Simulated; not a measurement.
# CaP2Rh2 (I4/mmm): a Bloch–Grüneisen fit of the computed resistivity

Can the computed ρ(T) of CaP2Rh2 (I4/mmm) be held by the Bloch–Grüneisen form, and does the fit predict a row it has not seen?

The resistivities were computed with an electronic-structure code (DFT PBEsol, scalar-relativistic, plane waves, PAW) from the linearised Boltzmann equation with harmonic phonons, on q 4×4×4, k 12×12×12, scattering 20×20×20; the fit below is done by hand on them.

## (1) The data

The structure is tetragonal, space group I4/mmm (No. 139). The conventional cell has a = 3.979 Å, b = 3.979 Å, c = 9.651 Å, α = 90.00°, β = 90.00°, γ = 90.00°. Ca on site a is surrounded by 8 P at 3.03 Å and 8 Rh at 3.13 Å. P on site e has 1 P at 2.23 Å and 4 Rh at 2.37 Å and 4 Ca at 3.03 Å as nearest neighbours. Rh on site d is surrounded by 4 P at 2.37 Å and 4 Rh at 2.81 Å and 4 Ca at 3.13 Å.

This is the relaxed cell of the run, from steps not shown here.

The mean resistivity of the three axes from 50 to 800 K, with one row held back; the colder rows stay outside the fit and test it at the end:

```csv
T (K),ρ (μΩ cm)
50,1.935
80,7.074
100,11.69
150,25.22
200,39.25
273,58.50
300,65.13
400,?
500,106.7
600,123.6
800,152.6
```

The resistivity is not converged: the component that moves most changes by 15 % between the two finest meshes at 300 K.

## (2) Model and fit

Bloch and Grüneisen's form is ρ(T) = A (T/Θ)⁵ J₅(Θ/T), with J₅(z) the integral of x⁵/((eˣ − 1)(1 − e⁻ˣ)) from 0 to z. It goes as T⁵ far below Θ and as A T/(4Θ) far above. For a trial Θ the best A is the geometric mean of ρ/[(T/Θ)⁵ J₅] over the rows, and the scatter of that ratio measures the fit:

```csv
Θ (K),A (μΩ cm),scatter (%)
198,136.6,30.8
264,201.9,17.0
296,239.4,10.4
330,284.1,6.2
364,334.6,10.2
412,416.7,20.7
496,596.6,40.0
```

The scatter is least at Θ = 330 K, with A = 284.1 μΩ cm (6.2 % r.m.s.).

```csv
T (K),computed,fit
50,1.935,1.857
80,7.074,7.601
100,11.69,12.43
150,25.22,24.97
200,39.25,37.15
273,58.50,54.24
300,65.13,60.42
500,106.7,105.1
600,123.6,127.0
800,152.6,170.6
```

## (3) Prediction and check

At T = 400 K, Θ/T = 0.825, J₅ = 0.1115 and (T/Θ)⁵ = 2.617, so the fit gives 82.93 μΩ cm. The computed value is 87.46 μΩ cm: the fit is off by -5.18 %. Outside its range, at 20 K, it gives 0.0289 against 0.0365 μΩ cm computed, 0.79 times that; at that temperature the run's own test moves by 18 % between meshes in the component that moves most. Among the rows used, the largest miss is +11.8 %, at 800 K.

## (4) What the two numbers mean

Θ = 330 K is 1.19 times ħω_log/k_B (278 K) and 0.53 of the highest phonon frequency (617 K). The high-temperature slope of the fit, A/(4Θ), is 0.215 μΩ cm/K. The same slope from the run's transport coupling and plasma energy, 2π k_B λ_tr/(ħ ε₀ ω_p²) with λ_tr = 0.505, 0.505, 0.487 (xx, yy, zz) and ħω_p = 2.51, 2.51, 4.12 (xx, yy, zz) eV, is 0.253 μΩ cm/K in the mean of the axes, +17.4 % from it. For comparison, the computed rows rise by 0.145 μΩ cm/K between the two hottest.

## (5) Summary of results

```yaml
theta: 330 K
a: 284.1 μΩ cm
scatter_of_the_fit: 6.2 %
held_back_row_at_400_k_fit_against_computed: 82.93 against 87.46 μΩ cm
```

Two numbers, Θ = 330 K and A = 284 μΩ cm, hold the computed ρ(T) from 50 to 800 K within 6.20 % r.m.s. and predict the held-back row within 5.18 %. At 20 K, outside the rows fitted, it gives 0.79 times the computed value. The misses are not random: the largest is +11.8 %, at 800 K. So large a scatter means that the form does not describe this metal. By the run's own test the resistivity at 300 K moves by 15 % between its two finest scattering meshes, in the component that moves most. The mean hides an anisotropy: at 300 K the components are 83.1, 83.1, 29.2 (xx, yy, zz) μΩ cm. The fit describes the calculation: impurities, thermal expansion, changes of phase and anharmonicity are in neither.

Measured cost: 4.1 min on 1 × NVIDIA GB200 (shared by up to 2 runs) with 16 threads of Arm Neoverse V2, shared host (DFPT phonons and electron-phonon coupling, PBEsol, CaP2Rh2, 5 atoms, k-mesh 12×12×12, cutoff 420 eV, q-mesh 4×4×4, dense mesh 20×20×20).

[Logs are printed without paths, hosts, clocks, repeated set-up lines and the standing remarks that a program may print on its own settings, such as how far it seeks lower states.]

[Hosts, paths, dates, database ids (printed as entryN), source tags and the programs' standing remarks are cut or masked in the printed files.]
